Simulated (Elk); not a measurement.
## SrFeO3: moments or none

Aim: find out whether SrFeO3 carries moments when they start parallel, and what they gain.

Method: PBE with U = 4.50 eV on Fe d; all-electron APW+lo, Dirac cores, scalar-relativistic bands, in Elk 11.2.3 (patched build).

Experimental background.

For SrFeO3, cubic perovskite (floating-zone crystal annealed at 5 kbar oxygen, 2 K), “Neutron diffraction study of spin and charge ordering in SrFeO(3-delta)” (2012, arxiv:1207.0921) gives, by single-crystal neutron diffraction: moment (ordered Fe4+ moment in helical phase I) 2.96 ± 0.012 μB.

**1. The structure**

The structure is cubic, space group Pm-3m (No. 221). The conventional cell has a = 3.829 Å, b = 3.829 Å, c = 3.829 Å, α = 90.00°, β = 90.00°, γ = 90.00°. Nearest to Sr lie 12 O at 2.71 Å. Fe has 6 O at 1.91 Å nearest. Nearest to O lie 2 Fe at 1.91 Å and 4 Sr at 2.71 Å. Farther neighbours and most contacts between anions are not listed.

The cell comes from a database of computed structures and need not be the stable phase.

**2. Order 1, typed as ferro +**

The parallel start comes first: it fits the smallest cell, keeps the most symmetry and shows whether parallel moments form. A Hubbard term is added for the open shell, at a value in common use.

Moments are seeded by fields in the spheres (the last three columns under atoms), set against the wanted direction and reduced each loop.

File elk.in:

```
tasks
  0
  33
  73

xctype
  20

rgkmax
  7.0

nempty
  12

swidth
  0.001837

reducebf
  0.6

epsengy
  1e-05

maxscl
  100

lmaxi
  3

lmaxo
  10

lmaxapw
  10

spinpol
  .true.

sppath
  './'

avec
  7.23540945153 0.00000000000 0.00000000000
  0.00000000000 7.23540945153 0.00000000000
  0.00000000000 0.00000000000 7.23540945153

atoms
  3
  'Sr.in'
  1
  0.0000000000 0.0000000000 0.0000000000   0.000000 0.000000 0.000000
  'Fe.in'
  1
  0.5000000000 0.5000000000 0.5000000000   0.000000 0.000000 -0.400000
  'O.in'
  3
  0.0000000000 0.5000000000 0.5000000000   0.000000 0.000000 0.000000
  0.5000000000 0.0000000000 0.5000000000   0.000000 0.000000 0.000000
  0.5000000000 0.5000000000 0.0000000000   0.000000 0.000000 0.000000

ngridk
  6 6 6

dft+u
  1 1
  2 2 0.165372 0.000000

plot3d
  0 0 0
  1 0 0
  0 1 0
  0 0 1
  20 20 20
```

On the command line:

```
> OMP_NUM_THREADS=2 elk
```

Numbers of over 12 decimals in the logs are rounded to 6 here.

What it wrote:

```text
┌─────────────────────────┐
│ Elk code version 11.2.3 │
└─────────────────────────┘

All units are atomic (Hartree, Bohr, etc.)

┌─────────────────────────────────────────────────┐
│ Ground-state run starting from atomic densities │
└─────────────────────────────────────────────────┘

Lattice vectors :
   7.235409452       0.000000000       0.000000000
   0.000000000       7.235409452       0.000000000
   0.000000000       0.000000000       7.235409452

Reciprocal lattice vectors :
  0.8683938828       0.000000000       0.000000000
   0.000000000      0.8683938828       0.000000000
   0.000000000       0.000000000      0.8683938828

Unit cell volume      :    378.7820050
Brillouin zone volume :   0.6548627183

Muffin-tin inner radius fraction :   0.1000000000E-01

Nuclei treated as point charges

Species : 1 (Sr)
 parameters loaded from : Sr.in
 name : strontium
 nuclear charge    :   -38.00000000
 electronic charge :    38.00000000
 atomic mass :    159721.4892
 muffin-tin radius :    2.600000000
 number of radial points in muffin-tin :   1193
 inner part over the whole radius :   0.9909106339E-02
 number on inner part of muffin-tin    :    847
 approximate nuclear radius :   0.8067967193E-04
 number of mesh points to nuclear radius :    415
 atomic positions (lattice), magnetic fields (Cartesian) :
  1 :   0.00000000  0.00000000  0.00000000    0.00000000  0.00000000  0.00000000

Species : 2 (Fe)
 parameters loaded from : Fe.in
 name : iron
 nuclear charge    :   -26.00000000
 electronic charge :    26.00000000
 atomic mass :    101799.2075
 muffin-tin radius :    2.038688415
 number of radial points in muffin-tin :    993
 inner part over the whole radius :   0.9910363824E-02
 number on inner part of muffin-tin    :    697
 approximate nuclear radius :   0.7160107270E-04
 number of mesh points to nuclear radius :    335
 atomic positions (lattice), magnetic fields (Cartesian) :
  1 :   0.50000000  0.50000000  0.50000000    0.00000000  0.00000000 -0.40000000

Species : 3 (O)
 parameters loaded from : O.in
 name : oxygen
 nuclear charge    :   -8.000000000
 electronic charge :    8.000000000
 atomic mass :    29165.12205
 muffin-tin radius :    1.529016311
 number of radial points in muffin-tin :    593
 inner part over the whole radius :   0.9975473927E-02
 number on inner part of muffin-tin    :    406
 approximate nuclear radius :   0.5115538663E-04
 number of mesh points to nuclear radius :    175
 atomic positions (lattice), magnetic fields (Cartesian) :
  1 :   0.00000000  0.50000000  0.50000000    0.00000000  0.00000000  0.00000000
  2 :   0.50000000  0.00000000  0.50000000    0.00000000  0.00000000  0.00000000
  3 :   0.50000000  0.50000000  0.00000000    0.00000000  0.00000000  0.00000000

Total number of atoms per unit cell :    5
Total muffin-tin volume :    154.0357206
 ratio of muffin-tin to unit cell volume :   0.4066606083

Spin treatment :
 spin-polarised
 global magnetic field (Cartesian) :    0.000000000       0.000000000       0.000000000
 collinear magnetisation in z-direction

Number of Bravais lattice symmetries :   48
Number of crystal symmetries         :   48
Crystal has inversion symmetry
Real symmetric eigensolver will be used

k-point grid :      6     6     6
k-point offset :    0.000000000       0.000000000       0.000000000
k-point set is reduced with full crystal symmetry group
Total number of k-points :       20

Muffin-tin radius times maximum |G+k| :    7.000000000
 using average radius
Maximum |G+k| for APW functions       :    3.793734710
Maximum (1/2)|G+k|²                   :    7.196211524
Maximum |G| for potential and density :    12.00000000
Constant for pseudocharge density :    8
 order of it for each species :   15  15  15
 order of it for pair densities of each species (exact exchange by exxq0 0: 19) :   15  12   5
Radial integration step length :    1

G-vector grid sizes :     28    28    28
Number of G-vectors :    11067

Maximum angular momentum used for
 APW functions            :   10
 outer part of muffin-tin :   10
 inner part of muffin-tin :    3

Total nuclear charge    :   -88.00000000
Total core charge       :    44.00000000
Total valence charge    :    44.00000000
Total excess charge     :    0.000000000
Total electronic charge :    88.00000000

Effective Wigner radius, rₛ :    1.009111957

Number of empty states         :     60
Total number of valence states :    166
Total number of core states    :     44

Third-order local-orbitals added for an l without core states : T
Total number of local-orbitals :     55

Exchange-correlation functional :     20     0     0
 Perdew-Burke-Ernzerhof, Phys. Rev. Lett. 77, 3865 (1996)
 gradient requirement :    1
 generalised gradient approximation (GGA)

DFT+U calculation
 fully localised limit (FLL)
 see Phys. Rev. B 52, R5467 (1995)
 species : 2 (Fe), l = 2, U =   0.16537200, J =   0.00000000

Smearing type :    3
 Fermi-Dirac
Smearing width :   0.1837000000E-02
Effective electronic temperature (K) :    580.0787206

Mixing type :    3
 Broyden mixing, J. Phys. A: Math. Gen. 17, L317 (1984)

Kohn-Sham potential initialised from atomic data

┌──────────────────────────────┐
│ Self-consistent loop started │
└──────────────────────────────┘

┌─────────────────┐
│ Loop number : 1 │
└─────────────────┘

Energies :
 Fermi                       :     0.173795
 sum of occupied eigenvalues :     -2727.6965022065
 electron kinetic            :      4785.9512858694
 core electron kinetic       :      4553.6183285549
 Coulomb                     :     -9278.2808231381
 Coulomb potential           :     -7274.7659095412
 nuclear-nuclear             :     -659.97597515106
 electron-nuclear            :     -9977.5124878892
 Hartree                     :      1359.2076399021
 Madelung                    :     -5640.8978683675
 xc potential                :     -238.70776057665
 xc effective B-field        :    -0.238140
 external B-field            :      0.000000
 exchange                    :     -182.89423226044
 correlation                 :     -3.906967
 DFT+U                       :     0.262753
 electron entropic           :    -0.63671929049466E-03
 total energy                :     -4678.8686206846
 (external B-field energy excluded from total)

Density of states at Fermi energy :    61.79764085
 (states/Hartree/unit cell)

Estimated indirect band gap :   0.8007482290E-02
 from k-point 4 to k-point 5
Estimated direct band gap   :   0.1133845019E-01
 at k-point 2

Charges :
 core                        :    44.00000000
 valence                     :    44.00000000
 interstitial                :    6.905822719
 muffin-tins (core leakage)
  species : 1 (Sr)
[...]
atom 2                    :   0.5830282102E-01
   atom 3                    :   0.5830282102E-01
 total in muffin-tins        :    3.429794762
 total moment                :    3.645009356

┌─────────────────┐
│ Loop number : 2 │
└─────────────────┘

Energies :
 Fermi                       :     0.169872
 sum of occupied eigenvalues :     -2727.8902101726
 electron kinetic            :      4782.5778929999
 core electron kinetic       :      4551.1793858975
 Coulomb                     :     -9278.7839663754
 Coulomb potential           :     -7274.7928543783
 nuclear-nuclear             :     -659.97597515106
 electron-nuclear            :     -9978.4857089658
 Hartree                     :      1359.6777177414
 Madelung                    :     -5641.3875391863
 xc potential                :     -235.10257565172
 xc effective B-field        :    -0.304930
 external B-field            :      0.000000
 exchange                    :     -182.98630390068
 correlation                 :     -3.902819
 DFT+U                       :     0.280736
 electron entropic           :    -0.16164821050584E-03
 total energy                :     -4682.8146219123
 (external B-field energy excluded from total)

Density of states at Fermi energy :    13.25369869
 (states/Hartree/unit cell)

Estimated indirect band gap :   0.9778895543E-02
 from k-point 16 to k-point 4
Estimated direct band gap   :   0.3636869910E-01
 at k-point 12

Charges :
 core                        :    44.00000000
 valence                     :    44.00000000
 interstitial                :    6.880562575
 muffin-tins (core leakage)
  species : 1 (Sr)
   atom 1                    :    35.92498500     (  0.2925729819E-04)
  species : 2 (Fe)
   atom 1                    :    22.90978551     ( -0.2164176696E-06)
  species : 3 (O)
   atom 1                    :    7.428222302     ( -0.9053796379E-08)
   atom 2                    :    7.428222302     ( -0.9053796379E-08)
   atom 3                    :    7.428222302     ( -0.9053796379E-08)
 total in muffin-tins        :    81.11943742
 total calculated charge     :    87.99997437
 total charge                :    88.00000000
 error                       :   0.2562782836E-04

Moments :
 interstitial                :   0.2138728020
 muffin-tins
  species : 1 (Sr)
   atom 1                    :   0.4672440303E-02
  species : 2 (Fe)
   atom 1                    :    3.680319664
  species : 3 (O)
   atom 1                    :   0.3371193395E-01
   atom 2                    :   0.3371193395E-01
   atom 3                    :   0.3371193395E-01
 total in muffin-tins        :    3.786127906
 total moment                :    4.000000708

RMS change in Kohn-Sham potential (target) :    2.180332386     (  0.1000000000E-05)
Absolute change in total energy (target)   :    3.946001228     (  0.1000000000E-04)

[... loops 3 to 24 left out ...]

┌──────────────────┐
│ Loop number : 25 │
└──────────────────┘

Energies :
 Fermi                       :     0.250207
 sum of occupied eigenvalues :     -2717.9606547728
 electron kinetic            :      4790.8605604894
 core electron kinetic       :      4552.9574141623
 Coulomb                     :     -9282.7160218348
 Coulomb potential           :     -7265.9568061181
 nuclear-nuclear             :     -659.97597515106
 electron-nuclear            :     -9995.0011297995
 Hartree                     :      1372.2610831158
 Madelung                    :     -5649.7376187757
 xc potential                :     -242.55985383638
 xc effective B-field        :    -0.304555
 external B-field            :      0.000000
 exchange                    :     -183.01037417051
 correlation                 :     -3.927152
 DFT+U                       :     0.353226
 electron entropic           :    -0.16059283081545E-03
 total energy                :     -4678.4399221424
 (external B-field energy excluded from total)

Density of states at Fermi energy :    13.48144239
 (states/Hartree/unit cell)

Estimated indirect band gap :   0.1423750611E-02
 from k-point 16 to k-point 19
Estimated direct band gap   :   0.9742673858E-02
 at k-point 19

Charges :
 core                        :    44.00000000
 valence                     :    44.00000000
 interstitial                :    7.194651476
 muffin-tins (core leakage)
  species : 1 (Sr)
   atom 1                    :    36.03343310     (  0.2846442462E-04)
  species : 2 (Fe)
   atom 1                    :    23.95527383     ( -0.2164213573E-06)
  species : 3 (O)
   atom 1                    :    6.938880531     ( -0.2374254571E-08)
   atom 2                    :    6.938880531     ( -0.2374254571E-08)
   atom 3                    :    6.938880531     ( -0.2374254571E-08)
 total in muffin-tins        :    80.80534852
 total calculated charge     :    87.99997274
 total charge                :    88.00000000
 error                       :   0.2725956865E-04

Moments :
 interstitial                :   0.1451873110
 muffin-tins
  species : 1 (Sr)
   atom 1                    :   0.8193813847E-02
  species : 2 (Fe)
   atom 1                    :    3.708831432
  species : 3 (O)
   atom 1                    :   0.7215796923E-01
   atom 2                    :   0.7215796923E-01
   atom 3                    :   0.7215796923E-01
 total in muffin-tins        :    3.933499153
 total moment                :    4.078686464

RMS change in Kohn-Sham potential (target) :   0.9333457758E-07 (  0.1000000000E-05)
Absolute change in total energy (target)   :   0.1173466444E-05 (  0.1000000000E-04)

Convergence targets achieved

┌──────────────────┐
│ Loop number : 26 │
└──────────────────┘

Energies :
 Fermi                       :     0.250207
 sum of occupied eigenvalues :     -2717.9606527757
 electron kinetic            :      4790.8605599249
 core electron kinetic       :      4552.9574147970
 Coulomb                     :     -9282.7160199089
 Coulomb potential           :     -7265.9568088295
 nuclear-nuclear             :     -659.97597515106
 electron-nuclear            :     -9995.0011231871
 Hartree                     :      1372.2610784293
 Madelung                    :     -5649.7376154941
 xc potential                :     -242.55984878107
 xc effective B-field        :    -0.304555
 external B-field            :      0.000000
 exchange                    :     -183.01037399757
 correlation                 :     -3.927152
 DFT+U                       :     0.353226
 electron entropic           :    -0.16059270764516E-03
 total energy                :     -4678.4399206432
 (external B-field energy excluded from total)

Density of states at Fermi energy :    13.48143535
 (states/Hartree/unit cell)

Estimated indirect band gap :   0.1423750767E-02
 from k-point 16 to k-point 19
Estimated direct band gap   :   0.9742720461E-02
 at k-point 19

Charges :
 core                        :    44.00000000
 valence                     :    44.00000000
 interstitial                :    7.194651504
 muffin-tins (core leakage)
  species : 1 (Sr)
   atom 1                    :    36.03343310     (  0.2846442608E-04)
  species : 2 (Fe)
   atom 1                    :    23.95527353     ( -0.2164207427E-06)
  species : 3 (O)
   atom 1                    :    6.938880623     ( -0.2374234587E-08)
   atom 2                    :    6.938880623     ( -0.2374234587E-08)
   atom 3                    :    6.938880623     ( -0.2374234587E-08)
 total in muffin-tins        :    80.80534850
 total calculated charge     :    87.99997274
 total charge                :    88.00000000
 error                       :   0.2725957215E-04

Moments :
 interstitial                :   0.1451873835
 muffin-tins
  species : 1 (Sr)
   atom 1                    :   0.8193802302E-02
  species : 2 (Fe)
   atom 1                    :    3.708831061
  species : 3 (O)
   atom 1                    :   0.7215806756E-01
   atom 2                    :   0.7215806756E-01
   atom 3                    :   0.7215806756E-01
 total in muffin-tins        :    3.933499066
 total moment                :    4.078686450

┌──────────────────────────────┐
│ Self-consistent loop stopped │
└──────────────────────────────┘

Wrote STATE.OUT
```

Elapsed: 25 min, on 2 threads of Intel Xeon Platinum 8375C at 2.90GHz (Ice Lake), shared host; peak memory 0.41 GiB.

Spin moment in the muffin-tin sphere by atom:

| atom | spin moment in the muffin-tin sphere (μB) |
| --- | --- |
| Sr1 | 0.01 |
| Fe2 | 3.71 |
| O3 | 0.07 |
| O4 | 0.07 |
| O5 | 0.07 |

Read from the output:

```
density of states at the Fermi level : 0.4954 states/eV/cell
moment between the spheres           : 0.1452 μB
magnetization                        : 4.079 μB
final state                          : ferromagnetic
```

After 26 cycles the largest moment stands at 3.71 μB.

(Continued in part 2 of 2.)

[Logs and program files are shortened in this print: banners, set-up blocks, solver, clock and traceback lines can be left out without a mark of their own.]

[Logs are printed without paths, hosts, clocks, repeated set-up lines and the standing remarks that a program may print on its own settings, such as how far it seeks lower states.]

[Hosts, paths, dates, database ids (printed as entryN), source tags and the programs' standing remarks are cut or masked in the printed files.]

[Where a cell is said to come from a database of computed structures, the database is the Materials Project.]
